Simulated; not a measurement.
## Charge state −3 of V_Zr-V_O in ZrO2 (Pca2_1)

One charge state (−3) of a complex in ZrO2 (Pca2_1), run in a cell of 96 host atoms with 1 Zr and 1 O taken out.

Program: an electronic-structure code. Level of theory: plane-wave PAW DFT, PBEsol; relaxation and single points of a defect supercell at fixed charge in a uniform background. Results are calculated unless marked as measured.

### 1. The starting structure

The cell holds 94 atoms: 31 Zr and 63 O. Its edges and angles: a = 10.514 Å, b = 11.386 Å, c = 10.141 Å, α = 90.0°, β = 90.0°, γ = 62.5°. It derives from ZrO2 (space group Pca2_1). Nearest the centre at fractional (0.550, 0.451, 0.589): O42 at 2.23 Å, O91 at 2.34 Å, O36 at 2.39 Å, O86 at 2.63 Å, O93 at 2.82 Å, Zr4 at 2.86 Å, O84 at 2.87 Å, Zr77 at 2.89 Å. The cell carries charge −3.

Known beforehand: the electronic dielectric constant, (5.41, 5.73, 5.43), and the static one, (22.67, 29.02, 27.41), from a response run on this crystal (DFPT, PBEsol) at that run's own cell.

The cell's shortest repeat is 10.1 Å.

Spin is on, and the cell's moment is fixed at 1 μB.

### 2. Relaxing the atoms, PBEsol

Each atom starts 0.05 Å or so off its site in a random direction. Forces are taken at one point at (¼, ¼, ¼). The cell holds 3 electrons more than the neutral one, with a uniform background that keeps it neutral on the whole. The electron count is odd, so at least one spin is unpaired; this run locks the moment at 1 μB.

Contents of qm3_M1.relax/input.yaml:

```yaml
crystal:
  lattice:
    - [5.25687232, 0.0, 0.0]
    - [5.25687232, 10.1001496, 0.0]
    - [0.0, 0.0, 5.07055471]
  atoms:
    - { symbol: Zr, position: [0.16486166, 0.86641349, 0.74732522] }
    - { symbol: Zr, position: [0.66486166, 0.36641349, 0.74732522] }
    - { symbol: Zr, position: [0.39768863, 0.13358651, 0.74732522] }
    - { symbol: Zr, position: [0.89768863, 0.63358651, 0.74732522] }
    - { symbol: Zr, position: [0.33513834, 0.63358651, 0.24732522] }
    - { symbol: Zr, position: [0.83513834, 0.13358651, 0.24732522] }
    - { symbol: Zr, position: [0.10231137, 0.36641349, 0.24732522] }
    - { symbol: Zr, position: [0.60231137, 0.86641349, 0.24732522] }
    - { symbol: O, position: [0.500915, 0.73094175, 0.50007719] }
    - { symbol: O, position: [1.000915, 0.23094175, 0.50007719] }
    - { symbol: O, position: [0.40211746, 0.96502243, 0.60859858] }
    - { symbol: O, position: [0.90211746, 0.46502243, 0.60859858] }
    - { symbol: O, position: [0.33216231, 0.53497757, 0.60859858] }
    - { symbol: O, position: [0.83216231, 0.03497757, 0.60859858] }
    - { symbol: O, position: [0.4627985, 0.26905825, 0.50007719] }
    - { symbol: O, position: [0.9627985, 0.76905825, 0.50007719] }
    - { symbol: O, position: [0.16783769, 0.96502243, 0.10859858] }
    - { symbol: O, position: [0.66783769, 0.46502243, 0.10859858] }
    - { symbol: O, position: [-0.000915, 0.76905825, 7.719e-05] }
    - { symbol: O, position: [0.499085, 0.26905825, 7.719e-05] }
    - { symbol: O, position: [0.09788254, 0.53497757, 0.10859858] }
    - { symbol: O, position: [0.59788254, 0.03497757, 0.10859858] }
    - { symbol: O, position: [0.0372015, 0.23094175, 7.719e-05] }
    - { symbol: O, position: [0.5372015, 0.73094175, 7.719e-05] }
  supercell: [2, 1, 2]
  defects: [{ vacancy: 78 }, { vacancy: 92 }]
total_charge: -3
basis:
  ecutwfc: 420
  xc_grid: 2
hamiltonian:
  xc: pbesol
  pseudopotentials: { kind: paw, paw: { folder: soft_1 }, xc_functional: pbe }
kpoints:
  mp_grid: { grid: [1, 1, 1], shift: [0.25, 0.25, 0.25] }
magnetization:
  spin_polarized: true
  initial_magnetization: 1
  spin_locking: { lock_magnetization: hard }
scf:
  occupations: { method: fixed }
  max_iter: 60
output:
  forces: true
  charged_corrections:
    epsilon: [5.41, 5.73, 5.43]
    static_epsilon: [22.67, 29.02, 27.41]
    defect_position: [0.550048, 0.450696, 0.588981]
relax:
  f_tol: 0.02
  max_steps: 80
  random_displacement: { amplitude: 0.05, seed: 7929 }
checkpoint:
  write: "../qm3_M1.relax.run"
  compress: false
  write_wavefunctions: true
  write_every: 100000
```

Command:

```sh
$ dft run input.yaml --threads 4 --pin off --max-ram 15073MiB --backend cpu --events-out ev --progress --plain --runs-dir out
```

Numbers of over 12 decimals in the logs are rounded to 6 here.

What it wrote:

```text
[... repeated set-up lines and file paths are left out, and long positions are rounded to six places ...]
Engine: dft, aarch64-unknown-linux-gnu
Pseudopotentials: kind: paw
Pseudopotential: Zr, paw, valence charge 12, recommended cutoff 420 eV (normal), soft_1/Zr.paw
Pseudopotential: O, paw, valence charge 6, recommended cutoff 420 eV (normal), soft_1/O.paw
Functional definition: PBEsol
  exchange = pbesol_x
  correlation = pbesol_c
Crystal: 94 atoms, lattice volume = 1076.888 Å³
Basis set: ecut = 420 eV, 21045 PW (Γ), exchange–correlation on 144×160×144 points (8 copies of the dense FFT grid, shifted against one another)
Bands: 471, of which v1, the nominal top of the filled ones, is band 377 counted from 1 (376 counted from 0)
Symmetry: 1 space group operations
k-points: 1
Non-local potential: Zr, projectors of the file, l = 0: 3, l = 1: 2, l = 2: 2, l = 3: 1
Non-local potential: O, projectors of the file, l = 0: 2, l = 1: 2, l = 2: 1
PAW form: soft (Blöchl's): semilocal exchange-correlation on the pseudo side does not see the compensation charge
PAW frozen core: Zr, regenerated for the run's functional, and the local potential with it (the file was generated under x = pbe(κ = 0.804, μ = 0.219515), c = pbe(β = 0.066725))
PAW frozen core: O, regenerated for the run's functional, and the local potential with it (the file was generated under x = pbe(κ = 0.804, μ = 0.219515), c = pbe(β = 0.066725))
PAW one-centre angular grid: Zr, 590 points (default); XC on 64 Gauss nodes
PAW one-centre angular grid: O, 110 points (default); XC on 64 Gauss nodes
Initial density: superposition of atomic densities (chi_scale 0.1, normalization cell, long waves kept (reshape's long-wave potential 0.34 eV rms))
Starting moments: Σ|m| = 1 μB on 94 of 94 sites
Initial wavefunctions: pseudopotential atomic-orbital guess
Functional: x = pbesol(κ = 0.804, μ = 0.123457), c = pbesol(β = 0.046)
SCF iter   1: F=—  HF=-163441.855837 eV  |F-HF|=—  |Δ(HF+E_count)|=         —  Δρ=2.62e-2 (↑2.61e-2 ↓2.62e-2)  dr2=2.36e1  dr2_m=7.85e-2  M=1.000 μB ∫|m|=1.043 μB  β_m=0.30  ethr=3.10e-3  ⟨swp⟩=4.0  Hψ=2880  notcnv=0  defer=180
preconditioner: auto → Resta (q_TF=auto, 2.570 Å⁻¹)  ε∞=4.2  [insulator: Δε(μ)=0.592 eV  Ē_g=16.514 eV  n_scr=320 (ndim 8)  ℏωp=29.7 eV  f_vac=0.005  ε∞_Penn≈4.2]
spin=Collinear: Resta preconditioning applied to the charge; magnetization (m = ρ↑ − ρ↓) channel mixes plain (no charge-response kernel on spin).
SCF iter   2: F=—  HF=-163441.287166 eV  |F-HF|=—  |Δ(HF+E_count)|=   5.69e-1  Δρ=1.90e-2 (↑1.89e-2 ↓1.90e-2)  dr2=1.19e1  dr2_m=4.30e-2  M=1.000 μB ∫|m|=1.038 μB  β_m=0.63  ethr=3.10e-3  ⟨swp⟩=2.0  Hψ=1013  notcnv=0  defer=180
SCF iter   3: F=—  HF=-163441.825614 eV  |F-HF|=—  |Δ(HF+E_count)|=   5.38e-1  Δρ=1.17e-2 (↑1.16e-2 ↓1.17e-2)  dr2=6.54e0  dr2_m=1.40e-3  M=1.000 μB ∫|m|=1.040 μB  β_m=0.53  ethr=1.58e-3  ⟨swp⟩=3.0  Hψ=1180  notcnv=0  defer=182
SCF iter   4: F=—  HF=-163440.975319 eV  |F-HF|=—  |Δ(HF+E_count)|=   8.50e-1  Δρ=1.99e-3 (↑1.99e-3 ↓1.97e-3)  dr2=1.60e-1  dr2_m=3.89e-4  M=1.000 μB ∫|m|=1.049 μB  β_m=0.66  ethr=8.69e-4  ⟨swp⟩=2.0  Hψ=1405  notcnv=0  defer=181
SCF iter   5: F=—  HF=-163441.033683 eV  |F-HF|=—  |Δ(HF+E_count)|=   5.84e-2  Δρ=1.30e-3 (↑1.30e-3 ↓1.28e-3)  dr2=5.76e-2  dr2_m=6.37e-5  M=1.000 μB ∫|m|=1.052 μB  β_m=0.65  ethr=2.13e-5  ⟨swp⟩=2.5  Hψ=1431  notcnv=0  defer=184
SCF iter   6: F=—  HF=-163441.042150 eV  |F-HF|=—  |Δ(HF+E_count)|=   8.47e-3  Δρ=3.79e-4 (↑3.74e-4 ↓3.79e-4)  dr2=5.26e-3  dr2_m=8.59e-6  M=1.000 μB ∫|m|=1.052 μB  β_m=0.66  ethr=7.65e-6  ⟨swp⟩=2.5  Hψ=1164  notcnv=0  defer=185
SCF iter   7: F=—  HF=-163441.045544 eV  |F-HF|=—  |Δ(HF+E_count)|=   3.39e-3  Δρ=2.13e-4 (↑2.13e-4 ↓2.12e-4)  dr2=1.51e-3  dr2_m=1.45e-6  M=1.000 μB ∫|m|=1.052 μB  β_m=0.65  ethr=6.99e-7  ⟨swp⟩=3.0  Hψ=1258  notcnv=0  defer=182
SCF iter   8: F=—  HF=-163441.045872 eV  |F-HF|=—  |Δ(HF+E_count)|=   3.28e-4  Δρ=6.04e-5 (↑6.03e-5 ↓6.04e-5)  dr2=1.81e-4  dr2_m=5.24e-7  M=1.000 μB ∫|m|=1.052 μB  β_m=0.74  ethr=2.00e-7  ⟨swp⟩=2.5  Hψ=1161  notcnv=0  defer=183
SCF iter   9: F=—  HF=-163441.046076 eV  |F-HF|=—  |Δ(HF+E_count)|=   2.04e-4  Δρ=2.51e-5 (↑2.51e-5 ↓2.46e-5)  dr2=3.43e-5  dr2_m=8.49e-8  M=1.000 μB ∫|m|=1.052 μB  β_m=0.76  ethr=2.41e-8  ⟨swp⟩=3.0  Hψ=1163  notcnv=0  defer=183
SCF iter  10: F=—  HF=-163441.046103 eV  |F-HF|=—  |Δ(HF+E_count)|=   2.72e-5  Δρ=1.44e-5 (↑1.44e-5 ↓1.41e-5)  dr2=1.01e-5  dr2_m=8.41e-9  M=1.000 μB ∫|m|=1.051 μB  β_m=0.74  ethr=1.33e-9  ⟨swp⟩=4.5  Hψ=2842  notcnv=0
SCF iter  11: F=-163441.046109 eV  HF=-163441.046108 eV  |F-HF|=1.01e-6  |Δ(HF+E_count)|=   5.13e-6  Δρ=5.17e-6 (↑5.17e-6 ↓4.98e-6)  dr2=1.71e-6  dr2_m=3.42e-9  M=1.000 μB ∫|m|=1.051 μB  ethr=1.33e-9  ⟨swp⟩=4.0  Hψ=2486  notcnv=0
SCF 1 converged in 11 iterations: F = -163441.046109 eV  dr2 = 1.71e-6
  greatest PAW one-centre occupation: 0.996 electrons in one spin orbital (limit 2), on the Zr atom at site 73 (counted from 0), in its partial waves of l = 0
relax step   1: F+E_penalty+E_count = -163441.04610894 eV  Δ(F+E_penalty+E_count) = +0.000e0 eV  max|allowed force component| = 4.111e0 eV/Å  Δτ_max = 0.0000 Å  (11 SCF iters, dr2 threshold 1.00e-5 eV, accepted)
[... the SCF cycles and remarks between the steps are left out from here to the last step ...]
relax step   2: F+E_penalty+E_count = -163445.58382540 eV  Δ(F+E_penalty+E_count) = -4.538e0 eV  max|allowed force component| = 7.437e-1 eV/Å  Δτ_max = 0.1948 Å  (7 SCF iters, dr2 threshold 1.00e-4 eV, accepted)
relax step   3: F+E_penalty+E_count = -163446.23563628 eV  Δ(F+E_penalty+E_count) = -6.518e-1 eV  max|allowed force component| = 2.433e-1 eV/Å  Δτ_max = 0.2000 Å  (7 SCF iters, dr2 threshold 3.46e-5 eV, accepted)
relax step   4: F+E_penalty+E_count = -163446.28073181 eV  Δ(F+E_penalty+E_count) = -4.510e-2 eV  max|allowed force component| = 1.873e-1 eV/Å  Δτ_max = 0.2000 Å  (7 SCF iters, dr2 threshold 3.70e-6 eV, accepted)
relax step   5: F+E_penalty+E_count = -163446.28650661 eV  Δ(F+E_penalty+E_count) = -5.775e-3 eV  max|allowed force component| = 8.532e-2 eV/Å  Δτ_max = 0.0304 Å  (6 SCF iters, dr2 threshold 3.75e-6 eV, accepted)
relax step   6: F+E_penalty+E_count = -163446.28948750 eV  Δ(F+E_penalty+E_count) = -2.981e-3 eV  max|allowed force component| = 1.873e-2 eV/Å  Δτ_max = 0.0213 Å  (6 SCF iters, dr2 threshold 1.51e-6 eV, accepted)
iter 1 solved again at ethr=5.84e-11 eV; its pass at ethr=3.10e-3 eV (dr2=4.40e-7 eV) is discarded
SCF iter   1: F=—  HF=-163446.289488 eV  |F-HF|=—  |Δ(HF+E_count)|=         —  Δρ=3.54e-6 (↑3.54e-6 ↓3.54e-6)  dr2=4.42e-7  dr2_m=1.78e-9  M=1.000 μB ∫|m|=1.046 μB  β_m=0.30  ethr=5.84e-11  ⟨swp⟩=1.0  Hψ=2292  notcnv=0  defer=175
SCF iter   2: F=—  HF=-163446.289488 eV  |F-HF|=—  |Δ(HF+E_count)|=   1.80e-8  Δρ=1.83e-6 (↑1.81e-6 ↓1.83e-6)  dr2=1.26e-7  dr2_m=1.05e-9  M=1.000 μB ∫|m|=1.046 μB  β_m=0.42  ethr=5.84e-11  ⟨swp⟩=2.0  Hψ=1150  notcnv=0  defer=175
SCF iter   3: F=-163446.289488 eV  HF=-163446.289488 eV  |F-HF|=2.80e-8  |Δ(HF+E_count)|=   4.18e-8  Δρ=9.53e-7 (↑9.42e-7 ↓9.53e-7)  dr2=4.39e-8  dr2_m=3.24e-10  M=1.000 μB ∫|m|=1.046 μB  ethr=1.33e-11  ⟨swp⟩=3.5  Hψ=2087  notcnv=0
SCF 7 converged in 3 iterations: F = -163446.289488 eV  dr2 = 4.39e-8
relax step   7: F+E_penalty+E_count = -163446.28948771 eV  Δ(F+E_penalty+E_count) = -2.079e-7 eV  max|allowed force component| = 1.869e-2 eV/Å  Δτ_max = 0.0000 Å  (3 SCF iters, accepted)
NSCF: frozen V_eff on 1 k-points
the band table was solved once a step of the walk had ended and its energy, with any forces and stress, was formed, with the checks that follow a solve (3801 applications of the Hamiltonian). They found nothing against the state; [...]
SCF converged after 3 iterations
Magnetization: 1.0000 μB (377.0000 up, 376.0000 down)
Absolute magnetization: 1.0515 μB (∫|ρ↑−ρ↓|, with the PAW one-centre terms)
Spin contamination: 0.0018 ħ² per cell (⟨S²⟩ above its minimum at these occupations)
Per-site moments (μB) at R_I (Å): [(0.00182245, 0.833643), (0.000760692, 0.836561), (0.000705514, 0.841662), [... 91 left out ...]
Free energy (F): -163446.289488 eV
Harris-Foulkes:  -163446.289488 eV  (|F-HF|=2.80e-8)
Internal energy: -163446.289488 eV  (E = F + TS)
E sigma→0 (E₀):  -163446.289488 eV
Fermi energy:    13.804834 (↑ 13.804834, ↓ 10.728782) eV
--- Per-component energies (eV) ---
  E_band       = -2638.856513
  E_kinetic    = 20526.209829
  E_local      = -38707.266307  (includes V_loc(G=0)·N_el)
  E_nonlocal   = 5607.887591
  E_hartree    = 13543.617795
  E_xc         = -9304.409398
  E_vxc        = -11483.611382  (∫ρ·V_xc dr)
  E_paw        = -100080.494143  (= ΣΔE_a)
  E_vpaw       = -5669.362955  (= ΣTr[D̂ρ^β])
  E_aug_tail   = 0.048171  (compensation charges beyond the density's cutoff)
  E_ewald      = -55039.243516
  E_core_change = 7.360489  (= ΣΔE_core)
  E_smearing   = -0.000000  (= −TS)
  E_closure    = 0.000000  (closes the sum)
  E_deformation_potential = -61.814219  (in the stress; not in F)
  Σ components = -163446.289488   (vs F -163446.289488, Δ=0.00e0)
--- Forces (eV/Å), atoms counted from 1 ---
  atom   1  Zr    -0.00601166     0.00514955     0.00281708
  atom   2  Zr     0.00090750    -0.00805159     0.01324591
  [... 1 atom left out ...]
  atom   4  Zr    -0.00771488     0.00445696     0.00321301
  [... 7 atoms left out ...]
  atom  12  O      0.00349761     0.01389016     0.00116318
  [... 23 atoms left out ...]
  atom  36  O      0.00968379     0.00185400     0.00435860
  [... 5 atoms left out ...]
  atom  42  O     -0.00027320     0.00472842     0.01100065
  [... 34 atoms left out ...]
  atom  77  Zr     0.01390674     0.00733304    -0.00910232
  [... 6 atoms left out ...]
  atom  84  O     -0.00473380    -0.00237129    -0.00242826
  [... 1 atom left out ...]
  atom  86  O     -0.00105943     0.00272168     0.00969937
  [... 2 atoms left out ...]
  atom  89  O     -0.01247131     0.01427357     0.00251834
  [... 1 atom left out ...]
  atom  91  O      0.01047684    -0.00319398    -0.00343351
  [... 1 atom left out ...]
  atom  93  O     -0.00457754    -0.00356842     0.00040634
  [... 1 atom left out ...]
  max |Σ_I F_I| component: 1.15e-4 eV/Å
--- Charged-cell corrections in eV (Makov–Payne, q = -3.000 e, ε = [22.670, 29.020, 27.410]) ---
  F (periodic)     = -163446.289488  (uncorrected; the corrections below are reported, never added to it)
  E_corr1          = +0.689128  (monopole, q²α_M/2ε̄L, of the cell on which ε is isotropic)
  F Makov-Payne    = -163445.600360  (F + E_corr1; no measured alignment; for a localised charge, not one spread in a band: unchecked)
  no potential alignment in this run, which stands beside a crystal: run the host's input off dft write-host-input, and read the two finished runs by dft place-levels (neither reads a slab, a wire or a sheet, whose cell leaves a vacuum)
--- Band table (eV) ---
  k-point 0 ↑: bands = ["-36.8478", "-36.8225", "-36.8189", "-36.8120", [... 463 left out ...] "17.5354", "17.5943", "17.6590", "17.7137"]
  k-point 0 ↓: bands = ["-36.8474", "-36.8194", "-36.8151", "-36.8086", [... 463 left out ...] "17.5908", "17.6245", "17.6886", "17.7366"]
--- Relaxed structure (7 steps of the walk, 7 accepted, 0 SCFs on fresh bases) ---
  F+E_penalty+E_count = -163446.28948771 eV   max|allowed force component| = 1.869e-2 eV/Å
  atoms:
    - { symbol: Zr, position: [0.078881, 0.870568, 0.374901] }
    - { symbol: Zr, position: [0.339104, 0.367730, 0.379371] }
    [... 1 atom left out ...]
    - { symbol: Zr, position: [0.444723, 0.637959, 0.366263] }
    [... 7 atoms left out ...]
    - { symbol: O, position: [0.452892, 0.466837, 0.303103] }
    [... 23 atoms left out ...]
    - { symbol: O, position: [0.458719, 0.458467, 0.857601] }
    [... 5 atoms left out ...]
    - { symbol: O, position: [0.326704, 0.473202, 0.544322] }
    [... 34 atoms left out ...]
    - { symbol: Zr, position: [0.673047, 0.636224, 0.629574] }
    [... 6 atoms left out ...]
    - { symbol: O, position: [0.665897, 0.538655, 0.806943] }
    [... 1 atom left out ...]
    - { symbol: O, position: [0.746615, 0.265478, 0.749996] }
    [... 2 atoms left out ...]
    - { symbol: O, position: [0.824164, 0.463502, 0.557056] }
    [... 1 atom left out ...]
    - { symbol: O, position: [0.765796, 0.255445, 0.487090] }
    [... 1 atom left out ...]
    - { symbol: O, position: [0.511398, 0.212175, 0.488263] }
    [... 1 atom left out ...]
```

Run time: 5.4 min. Hardware: 4 threads of Arm Neoverse V2, shared host; peak memory 5.4 GiB; 21 min of CPU time.

The steps of the relaxation:

| step | energy less that of the first step (eV) | largest force component (eV/Å) |
| --- | --- | --- |
| 1 | 0.0000 | 4.1111 |
| 2 | -4.5377 | 0.7437 |
| 3 | -5.1895 | 0.2433 |
| 4 | -5.2346 | 0.1873 |
| 5 | -5.2404 | 0.0853 |
| 6 | -5.2434 | 0.0187 |
| 7 | -5.2434 | 0.0187 |

The atoms that moved most (Å, from the sites as typed, ahead of the random displacement, the mean shift of all atoms taken out):

| atom | dx | dy | dz | length |
| --- | --- | --- | --- | --- |
| O36 | 0.051 | -0.070 | 0.537 | 0.544 |
| O93 | -0.170 | -0.193 | -0.123 | 0.285 |
| O91 | 0.104 | -0.141 | -0.134 | 0.221 |
| O18 | -0.126 | -0.071 | 0.156 | 0.213 |
| O69 | -0.005 | 0.101 | 0.148 | 0.180 |
| Zr75 | 0.004 | 0.104 | -0.115 | 0.155 |
| O86 | 0.146 | -0.040 | -0.004 | 0.151 |
| O42 | -0.028 | 0.079 | -0.104 | 0.134 |

The largest force component ends at 0.0187 eV/Å, within the tolerance of 0.02 eV/Å. The energy fell by 5.24 eV, counted from the randomly displaced start.

Neighbours of the ideal centre at the end:

| atom | distance (Å) |
| --- | --- |
| O42 | 2.287 |
| O91 | 2.549 |
| O86 | 2.713 |
| O36 | 2.876 |
| O84 | 2.915 |
| Zr4 | 2.949 |
| O89 | 2.970 |
| Zr77 | 2.971 |

(Continued in part 2 of 2.)

[Logs are printed without paths, hosts, clocks, repeated set-up lines and the standing remarks that a program may print on its own settings, such as how far it seeks lower states.]

[Hosts, paths, dates, database ids (printed as entryN), source tags and the programs' standing remarks are cut or masked in the printed files.]

[A defect's name tells the site on which it was built; relaxed atoms can leave that site.]

[For some hosts the program warned that the k-mesh of the response run may be too coarse for force constants and the static dielectric constant; such warnings are not shown here.]
